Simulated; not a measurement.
A series of runs on BaNaYWO6 (F-43m).

It takes space group F-43m (No. 216, cubic). Conventional cell: a = 8.414 Å, b = 8.414 Å, c = 8.414 Å, α = 90.00°, β = 90.00°, γ = 90.00°. Nearest to Na lie 12 O at 2.98 Å. Nearest to Ba lie 12 O at 2.98 Å. Nearest to Y lie 6 O at 2.25 Å. Nearest to W lie 6 O at 1.96 Å. Nearest to O lie 1 W at 1.96 Å and 1 Y at 2.25 Å and 2 Ba at 2.98 Å and 2 Na at 2.98 Å. Farther neighbours and most contacts between anions are not listed.

```xyz
10
Lattice="0.0000 4.2068 4.2068 4.2068 0.0000 4.2068 4.2068 4.2068 0.0000" Properties=species:S:1:pos:R:3 pbc="T T T"
Na    2.1034    2.1034    2.1034
Ba    6.3102    6.3102    6.3102
Y     4.2068    4.2068    4.2068
W     0.0000    0.0000    0.0000
O     1.9558    4.2068    4.2068
O     6.4578    4.2068    4.2068
O     4.2068    4.2068    6.4578
O     4.2068    4.2068    1.9558
O     4.2068    1.9558    4.2068
O     4.2068    6.4578    4.2068
```

The cell and positions are those that the Materials Project relaxed with its own functionals (PBE, PBE+U or r2SCAN), kept fixed. Spin-orbit coupling is left out unless a run names it.

Gaps on one mesh (4×4×4 mesh, 621 empty bands, screening to 150 eV, PAW set soft_1 files) as the start is changed. Program: an electronic-structure code.

```tsv
run	U (eV)	start gap (eV)	G0W0 gap (eV)
PBE	0	2.427	3.708
PBE+U(W-d,3)	3	2.518	3.618
PBE+U(W-d,6)	6	2.639	3.514
```

Fit the last column against U by a straight line and predict the withheld run, PBE+U(W-d,4) (U = 4). How good is the prediction?

Least squares: the means are x = 3 and y = 3.613 eV; Σ(x − x̄)(y − ȳ) = -0.5811 and Σ(x − x̄)² = 18, so the slope is -0.03228.

G0W0: 3.710 −0.0323 x eV, with an r.m.s. residual of 0.003 eV. It predicts 3.581 eV; the run gave 3.585 eV, a miss of +0.004 eV, 2 % of the range of the series. The prediction is good.

The slopes are 0.035 (start) and -0.032 (G0W0) eV per unit.

Limits: not at the basis limit; no spin-orbit coupling.

Wall times in the study that this comes from, which may hold more runs than are used here (G0W0, BaNaYWO6, 10 atoms, k-mesh 4×4×4, cutoff 420 eV, 621 empty bands, screening cutoff 150 eV, contour deformation), all on 1 × NVIDIA H100 80GB HBM3 (shared by up to 6 runs) with 2 threads of AMD EPYC 7R13 (Zen 3), shared host:

| level | runs | wall time |
| --- | --- | --- |
| PBE | 1 | 61 s |
| PBE+U | 3 | 50 s to 2.4 min each |

[Paths, hosts, dates, memory and timing lines, banners, echoed tables and standing remarks are left out of the program output.]

[Logs are printed without paths, hosts, clocks, repeated set-up lines and the standing remarks that a program may print on its own settings, such as how far it seeks lower states.]

[Runs of the session that timed out or met a known fault of the program may be left out.]

[Cells called generated may have been cut or substituted from an entry of the Crystallography Open Database or the Materials Project.]

[Hosts, paths, dates, database ids (printed as entryN), source tags and the programs' standing remarks are cut or masked in the printed files.]
